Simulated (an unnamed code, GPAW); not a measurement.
**Accuracy in the optics of MgBr2 (model structure)**

Settings are changed, step by step, from a base run on MgBr2 (model structure). The structure is a model built here, which may or may not match a known phase. The cell is first relaxed with the unnamed code.

Main program and level: GPAW 26.7.0; DFT, PBE, plane-wave PAW (GPAW data sets), scalar-relativistic, RPA, optical limit.

## Step 1: The starting structure

The cell holds 3 atoms: 2 Br and 1 Mg. Its edges and angles: a = 3.893 Å, b = 3.893 Å, c = 29.846 Å, α = 90.0°, β = 90.0°, γ = 60.0°. All Mn replaced by Mg in a single layer of MnBr2. Vacuum lies along c. The height across the vacuum is the one that the program set for its solve, not the one typed.

## Step 2: Relaxation

The structure was built or cut out here, so it is relaxed before any spectrum is computed.

This step: DFT, PBE, plane-wave PAW, default files, scalar-relativistic, relaxation (unnamed code).

File input.yaml:

```yaml
crystal:
  lattice:
    - [3.8929017874, 2.9e-09, 0.0]
    - [1.9464508912, 3.3713518437, 0.0]
    - [0.0, 0.0, 19.00877751]
  atoms:
    - { symbol: Br, position: [0.6666666667, 0.6666666667, 0.42048234] }
    - { symbol: Br, position: [0.3333333333, 0.3333333333, 0.57951766] }
    - { symbol: Mg, position: [0.0, 0.0, 0.5] }
  periodic: [true, true, false]
kpoints:
  mp_grid: { grid: [7, 7, 1] }
scf:
  occupations: { method: fermi_dirac, width: 0.05 }
hamiltonian:
  xc: pbe
output:
  forces: true
  stress: true
  write_density: true
  write_potential: true
  elf: true
  volumetric_format: npy
relax:
  f_tol: 0.02
  max_steps: 50
  cell: {}
```

Command:

```console
dft run input.yaml --threads 1 --pin off --max-ram 4096MiB --backend cpu --events-out ev --progress --plain --runs-dir out
```

Numbers of over 12 decimals in the logs are rounded to 6 here.

What it wrote:

```text
[...]
F+E_penalty+E_count = -7494.68645096 eV   max|allowed force component| = 2.016e-3 eV/Å   (the final SCF, on the basis selected at the relaxed cell)
  cell:  # Å, volume = 389.9590 Å³
    - [3.884187, 2.886898317258899e-9, 0]
    - [1.942093, 3.363804, 0]
    - [0, 0, 29.846134]
  atoms:
    - { symbol: Br, position: [0.666667, 0.666667, 0.267956] }
    - { symbol: Br, position: [0.333333, 0.333333, 0.368936] }
    - { symbol: Mg, position: [0, 0, 0.318446] }
[key lines of the parts left out:]
SCF converged after 6 iterations
Free energy (F): -7494.686451 eV
Fermi energy:    -5.002847 eV
P = ½ c Tr σ = -0.0255 N/m
```

The job ended after 14 s (1 thread of Arm Neoverse V2, shared host; peak memory 0.47 GiB).

With the open boundary the program solves in a cell lengthened to 29.8 Å along the normal; volumes below are of that cell.

Relaxation path:

| step | energy less that of the first step (eV) | largest force component (eV/Å) | volume (Å³) |
| --- | --- | --- | --- |
| 1 | 0.0000 | 0.0451 | 391.71 |
| 2 | -0.0002 | 0.0395 | 391.10 |
| 3 | -0.0006 | 0.0020 | 390.54 |
| 4 | -0.0006 | 0.0020 | 389.96 |
| 5* | -0.0006 | 0.0020 | 389.96 |

Relaxation steps marked * repeat the geometry before them on a plane-wave basis chosen anew for their cell, so energy and pressure can jump there.

Forces are held to the 12 operations that the run works with; a distortion that breaks them can't arise in this run.

| cell as run | before | after | change |
| --- | --- | --- | --- |
| a (Å) | 3.893 | 3.884 | -0.2 % |
| b (Å) | 3.893 | 3.884 | -0.2 % |

The relaxed structure:

```
Br Mg
1.0
     3.88419    0.00000    0.00000
     1.94209    3.36380    0.00000
     0.00000    0.00000   29.84613
Br Mg
2 1
Cartesian
  3.8842 2.2425 7.9974
  1.9421 1.1213 11.0113
  0.0000 0.0000 9.5044
```

The relaxation ends with a largest force component of 0.0020 eV/Å.

## Step 3: Ground state

First the ground state: is it a metal or has it a gap?

This step: DFT, PBE, plane-wave PAW (GPAW data sets), scalar-relativistic, ground state (GPAW 26.7.0).

The cell differs from the one that the last finished run ended in (c 29.846 → 19.009 Å).

File gs.py:

```python
from ase import Atoms
from ase.dft.bandgap import bandgap
from gpaw import GPAW, PW, FermiDirac

atoms = Atoms(['Br', 'Br', 'Mg'],
              cell=[[3.884186754614, 0.000000002893, 0.000000000000],
                    [1.942093374801, 3.363804403985, 0.000000000000],
                    [0.000000000000, 0.000000000000, 19.008777510000]],
              scaled_positions=[[0.666666666667, 0.666666666667, 0.420724038500],
                                [0.333333333333, 0.333333333333, 0.579275961500],
                                [1.000000000000, 0.000000000000, 0.500000000000]],
              pbc=[True, True, False])
atoms.calc = GPAW(mode=PW(500), xc='PBE', kpts={'size': (7, 7, 1), 'gamma': True},
                  occupations=FermiDirac(0.05), maxiter=150, txt='gs.txt')
print('energy (eV)', atoms.get_potential_energy())
print('Fermi level (eV)', atoms.calc.get_fermi_level())
print('valence electrons', atoms.calc.get_number_of_electrons())
print('gap (eV)', bandgap(atoms.calc, output=None)[0])
print('direct gap (eV)', bandgap(atoms.calc, direct=True, output=None)[0])
atoms.calc.write('gs.gpw')
```

Command:

```console
OMP_NUM_THREADS=1 python gs.py
```

What it wrote:

```text
__  _  _
 | _ |_)|_||  |
 |__||  | ||/\| - 26.7.0

Versions:
  Python: 3.12.14
  ASE:    3.29.0
  Numpy:  2.5.5
  Scipy:  1.18.1
  Libxc:  7.0.0

Input parameters:
  mode=PW(ecut=500.0),
  kpts=MonkhorstPack(size=(7, 7, 1), gamma=True),
  maxiter=150,
  occupations=Occupations(name='fermi-dirac', width=0.05, fixmagmom=False),
  xc=XC(name='PBE')

Diagonalizing LCAO Hamiltonian
Converting LCAO to pw mode

        Br

[...]
|          5 |       -17.673 |     2.000 |
[...]
|         14 |         2.445 |     0.000 |
|         15 |         2.450 |     0.000 |

Gap: 4.774 eV
Transition (v -> c):
  (s=0, k=0, n=11, [0.00, 0.00, 0.00]) -> (s=0, k=0, n=12, [0.00, 0.00, 0.00])
No difference between direct/indirect transitions
vacuum-level: 2.710  # V

--- standard output ---
energy (eV) -9.381190
Fermi level (eV) -2.241050
valence electrons 24.0
gap (eV) 4.773725
direct gap (eV) 4.773725
[key lines of the parts left out:]
Converged in 17 steps
Free energy:      -9.381190
dipole moment: (-8.365632, -4.829900, -0.000029)  # |e|*Ang
```

This step gave:

| Property | Result |
| --- | --- |
| energy | -9.381 eV |
| Fermi energy | -2.241 eV |
| gap on the k-mesh | 4.774 eV |
| direct gap on the mesh | 4.774 eV |
| electrons | 24 |

There is a gap, 4.77 eV on this mesh (points off the mesh can give less), so no carriers' term is needed.

## Step 4: Bands for the response

The response needs many more empty bands than the density does.

This step: DFT, PBE, plane-wave PAW (GPAW data sets), scalar-relativistic, bands at fixed density (GPAW 26.7.0).

File nscf.py:

```python
from ase.dft.bandgap import bandgap
from gpaw import GPAW, FermiDirac

calc = GPAW('gs.gpw').fixed_density(kpts={'size': (24, 24, 1), 'gamma': True}, nbands=58, convergence={'bands': 52},
                                    occupations=FermiDirac(0.001), txt='nscf.txt')
print('gap (eV)', bandgap(calc, output=None)[0])
print('direct gap (eV)', bandgap(calc, direct=True, output=None)[0])
print('top band over the Fermi level (eV)', min(calc.get_eigenvalues(kpt=k)[51] for k in range(len(calc.get_ibz_k_points()))) - calc.get_fermi_level())
calc.write('full.gpw', mode='all')
```

Command:

```console
OMP_NUM_THREADS=1 python nscf.py
```

What it wrote:

```text
Diagonalizing LCAO Hamiltonian
Converting LCAO to pw mode
convergence criteria:
- Maximum integral of absolute [eigenst]ate change: 4e-08 eV^2 / valence electron
maximum number of iterations: 150

SCF iterations
|iter     |      energy | eigst |  dens |
|iter:   1||             | +3.64 |       |
|iter:   2||             | +2.33 |       |
|iter:   3||             | +1.50 |       |
[...]
|iter:  13||             | -6.39 |       |
|iter:  14||             | -6.99 |       |
|iter:  15||             | -7.43c|       |
SCF steps: 15
  __  _  _
 | _ |_)|_||  |
 |__||  | ||/\| - 26.7.0

Versions:
  Python: 3.12.14
  ASE:    3.29.0
  Numpy:  2.5.5
  Scipy:  1.18.1
  Libxc:  7.0.0

Input parameters:
  mode=PW(ecut=500.0),
  convergence={'bands': 52},
  gpts=array([ 21,  21, 100]),
  kpts=MonkhorstPack(size=(24, 24, 1), gamma=True),
  maxiter=150,
  nbands=58,
  occupations=Occupations(name='fermi-dirac', width=0.001, fixmagmom=False),
  parallel={},
  xc=XC(name='PBE')

--- standard output ---
gap (eV) 4.773725
direct gap (eV) 4.773725
top band over the Fermi level (eV) 17.775123
```

## Step 5: Dielectric function, RPA

Transitions between filled and empty bands, summed over the zone, give the optical response, so mesh, band count and broadening shape it.

The induced potential is part of this response.

This step: DFT, PBE, plane-wave PAW (GPAW data sets), scalar-relativistic, RPA, optical limit (GPAW 26.7.0).

File df.py:

```python
from gpaw.response.df import DielectricFunction

df = DielectricFunction('full.gpw', frequencies={'type': 'nonlinear', 'domega0': 0.03, 'omega2': 8},
                        ecut=50,
                        eta=0.1,
                        nbands=52,
                        truncation='2D',
                        txt='df.txt')
for direction in ['x', 'z']:
    df.get_polarizability(xc='RPA', direction=direction, filename=f'df_{direction}.csv')
```

Command:

```console
OMP_NUM_THREADS=1 python df.py
```

What it wrote:

```text
Using integrator: PointIntegrator
NonLinearFrequencyDescriptor(from 0.000 to 97.120 eV, 538 points)
Nonperiodic BCs:  [False False  True]
Using integrator: PointIntegrator
NonLinearFrequencyDescriptor(from 0.000 to 97.120 eV, 538 points)
Nonperiodic BCs:  [False False  True]

Calculating chi0 body with:
    Ground state adapter containing:
    Number of spins: 1
    Number of kpoints: 576
    Number of irreducible kpoints: 61
    Number of completely occupied states: 12
    Number of partially occupied states: 12

    Linear response parametrization:
    q_c: [0.0, 0.0, 0.0]
[...]
Calculating chi0 optical extensions with:
    Ground state adapter containing:
    Number of spins: 1
    Number of kpoints: 576
    Number of irreducible kpoints: 61
    Number of completely occupied states: 12
    Number of partially occupied states: 12

    Linear response parametrization:
    Number of frequency points: 538
    Planewave cutoff: 50.0
    Number of bands: 52
    Number of planewaves: 189
    Broadening (eta): 0.1
Integrating chi0 head and wings.

Symmetries of q_c:
    Direct symmetries (Uq -> q): 12
    Indirect symmetries (TUq -> q): 0
In total 12 allowed symmetries.

61 groups of equivalent kpoints. 89.409722% reduction.

Integral kind: spectral function wings
```

Read-outs, printed or worked out from the files:

| Quantity | Value |
| --- | --- |
| static polarisability along x | 1.106 Å |
| strongest absorbance peak | 7.254 eV |
| peak absorbance | 12.98 % |

The absorbance of the free sheet, E ∥ x has structure finer than the step of the table below, so its rows give means over 1 eV, whole bins alone (the curve runs from 0 to 17.7 eV). Peaks (eV: height): 7.3: 13.0, 9.2: 9.55, 10.2: 12.4, 13.3: 7.01.

Values under the direct gap are tails of Lorentzian lines. The absorbance of the free sheet, E ∥ x by photon energy; means over each step:

| photon energy (eV) | absorbance of the free sheet, E ∥ x (%) |
| --- | --- |
| 1 | 0.00246 |
| 2 | 0.0107 |
| 3 | 0.0316 |
| 4 | 0.115 |
| 5 | 1.63 |
| 6 | 3.22 |
| 7 | 10.5 |
| 8 | 8.44 |
| 9 | 8.91 |
| 10 | 10.7 |
| 11 | 8.22 |
| 12 | 6.35 |
| 13 | 6.30 |
| 14 | 5.07 |
| 15 | 3.80 |
| 16 | 3.56 |
| 17 | 3.20 |

## Step 6: Tetrahedron sum

Tetrahedron integration interpolates energies linearly between mesh points.

Edit df.py of step 5 so:

```diff
@@ -7,4 +7,5 @@
                         truncation='2D',
+                        integrationmode='tetrahedron integration',
                         txt='df.txt')
-for direction in ['x', 'z']:
+for direction in ['x']:
     df.get_polarizability(xc='RPA', direction=direction, filename=f'df_{direction}.csv')
```

Command:

```console
OMP_NUM_THREADS=1 python df.py
```

What it wrote:

```text
Using integrator: TetrahedronIntegrator
NonLinearFrequencyDescriptor(from 0.000 to 97.120 eV, 538 points)
Nonperiodic BCs:  [False False  True]
Using integrator: TetrahedronIntegrator
NonLinearFrequencyDescriptor(from 0.000 to 97.120 eV, 538 points)
Nonperiodic BCs:  [False False  True]

Calculating chi0 body with:
    Ground state adapter containing:
    Number of spins: 1
    Number of kpoints: 576
    Number of irreducible kpoints: 61
    Number of completely occupied states: 12
    Number of partially occupied states: 12

    Linear response parametrization:
[...]
61 groups of equivalent kpoints. 89.409722% reduction.

Calculating chi0 optical extensions with:
    Ground state adapter containing:
    Number of spins: 1
    Number of kpoints: 576
    Number of irreducible kpoints: 61
    Number of completely occupied states: 12
    Number of partially occupied states: 12

    Linear response parametrization:
    Number of frequency points: 538
    Planewave cutoff: 50.0
    Number of bands: 52
    Number of planewaves: 189
    Broadening (eta): 0.1
Integrating chi0 head and wings.

Symmetries of q_c:
    Direct symmetries (Uq -> q): 12
    Indirect symmetries (TUq -> q): 0
In total 12 allowed symmetries.

61 groups of equivalent kpoints. 89.409722% reduction.
```

Read-outs, printed or worked out from the files:

| Quantity | Value |
| --- | --- |
| static polarisability along x | 1.109 Å |
| strongest absorbance peak | 7.245 eV |
| peak absorbance | 13.14 % |

The tetrahedron sum gives smoother curves; where it departs from the point sum, at least one of the two isn't converged on this mesh.

The absorbance of the free sheet has structure finer than the step of the table below, so its rows give means over 0.5 eV, whole bins alone (the curve runs from 0 to 17.7 eV). Peaks (eV: height): base run 7.27: 13.0, 9.22: 9.55, 10.17: 12.4, 13.25: 7.01; tetrahedron sum 7.27: 13.1, 10.31: 12.4, 13.08: 7.18.

The runs together. Table of absorbance of the free sheet by photon energy; means over each step:

| photon energy (eV) | base run (%) | tetrahedron sum (%) |
| --- | --- | --- |
| 0.5 | 5.9e-4 | 5.8e-4 |
| 1.0 | 0.00228 | 0.00227 |
| 1.5 | 0.00537 | 0.00534 |
| 2.0 | 0.0103 | 0.0102 |
| 2.5 | 0.0180 | 0.0179 |
| 3.0 | 0.0305 | 0.0302 |
| 3.5 | 0.0523 | 0.0515 |
| 4.0 | 0.100 | 0.0973 |
| 4.5 | 0.364 | 0.318 |
| 5.0 | 1.90 | 1.87 |
| 5.5 | 2.30 | 2.34 |
| 6.0 | 2.93 | 2.92 |
| 6.5 | 6.21 | 5.99 |
| 7.0 | 11.1 | 11.1 |
| 7.5 | 10.8 | 11.0 |
| 8.0 | 8.19 | 8.26 |
| 8.5 | 8.43 | 8.38 |
| 9.0 | 8.97 | 8.83 |
| 9.5 | 8.56 | 8.55 |
| 10.0 | 11.2 | 11.2 |
| 10.5 | 11.1 | 11.3 |
| 11.0 | 7.71 | 8.11 |
| 11.5 | 7.19 | 7.37 |
| 12.0 | 6.46 | 6.52 |
| 12.5 | 5.26 | 5.34 |
| 13.0 | 6.57 | 6.75 |
| 13.5 | 6.51 | 6.59 |
| 14.0 | 5.12 | 5.17 |
| 14.5 | 3.77 | 3.81 |
| 15.0 | 3.82 | 3.70 |
| 15.5 | 3.82 | 3.81 |
| 16.0 | 3.59 | 3.64 |
| 16.5 | 3.25 | 3.19 |
| 17.0 | 3.17 | 3.15 |

The static polarisability stays at 1.11 Å and the strongest peak stays at 7.25 eV.

## Step 7: Scissors of 0.5 eV

The gap is opened by hand; the transitions move up and the static response falls.

Edit df.py of step 6 so:

```diff
@@ -7,3 +7,3 @@
                         truncation='2D',
-                        integrationmode='tetrahedron integration',
+                        eshift=0.5,
                         txt='df.txt')
```

Command:

```console
OMP_NUM_THREADS=1 python df.py
```

What it wrote:

```text
Using integrator: PointIntegrator
NonLinearFrequencyDescriptor(from 0.000 to 97.120 eV, 538 points)
Nonperiodic BCs:  [False False  True]
Using integrator: PointIntegrator
NonLinearFrequencyDescriptor(from 0.000 to 97.120 eV, 538 points)
Nonperiodic BCs:  [False False  True]

Calculating chi0 body with:
    Ground state adapter containing:
    Number of spins: 1
    Number of kpoints: 576
    Number of irreducible kpoints: 61
    Number of completely occupied states: 12
    Number of partially occupied states: 12

    Linear response parametrization:
    q_c: [0.0, 0.0, 0.0]
[...]
Calculating chi0 optical extensions with:
    Ground state adapter containing:
    Number of spins: 1
    Number of kpoints: 576
    Number of irreducible kpoints: 61
    Number of completely occupied states: 12
    Number of partially occupied states: 12

    Linear response parametrization:
    Number of frequency points: 538
    Planewave cutoff: 50.0
    Number of bands: 52
    Number of planewaves: 189
    Broadening (eta): 0.1
Integrating chi0 head and wings.

Symmetries of q_c:
    Direct symmetries (Uq -> q): 12
    Indirect symmetries (TUq -> q): 0
In total 12 allowed symmetries.

61 groups of equivalent kpoints. 89.409722% reduction.

Integral kind: spectral function wings
```

This step gave:

| Property | Result |
| --- | --- |
| static polarisability along x | 1.049 Å |
| strongest absorbance peak | 7.756 eV |
| peak absorbance | 13.72 % |

The absorbance of the free sheet has structure finer than the step of the table below, so its rows give means over 1 eV, whole bins alone (the curve runs from 0 to 17.7 eV). Peaks (eV: height): base run 7.3: 13.0, 9.2: 9.55, 10.2: 12.4, 13.3: 7.01; scissors of 0.5 eV 7.7: 13.7, 10.7: 12.9, 13.7: 7.29.

The runs together. Table of absorbance of the free sheet by photon energy; means over each step:

| photon energy (eV) | base run (%) | scissors of 0.5 eV (%) |
| --- | --- | --- |
| 1 | 0.00246 | 0.00200 |
| 2 | 0.0107 | 0.00844 |
| 3 | 0.0316 | 0.0235 |
| 4 | 0.115 | 0.0642 |
| 5 | 1.63 | 0.700 |
| 6 | 3.22 | 2.54 |
| 7 | 10.5 | 6.91 |
| 8 | 8.44 | 11.1 |
| 9 | 8.91 | 8.93 |
| 10 | 10.7 | 9.57 |
| 11 | 8.22 | 11.1 |
| 12 | 6.35 | 7.45 |
| 13 | 6.30 | 5.94 |
| 14 | 5.07 | 6.65 |
| 15 | 3.80 | 4.16 |
| 16 | 3.56 | 3.96 |
| 17 | 3.20 | 3.41 |

The static polarisability goes from 1.11 to 1.05 Å and the strongest peak goes from 7.25 to 7.76 eV.

(Continued in part 2 of 2.)

[Machine, clock and banner lines and Python warnings are left out of the logs.]

[Logs are printed without paths, hosts, clocks, repeated set-up lines and the standing remarks that a program may print on its own settings, such as how far it seeks lower states.]

[Hosts, paths, dates, database ids (printed as entryN), source tags and the programs' standing remarks are cut or masked in the printed files.]
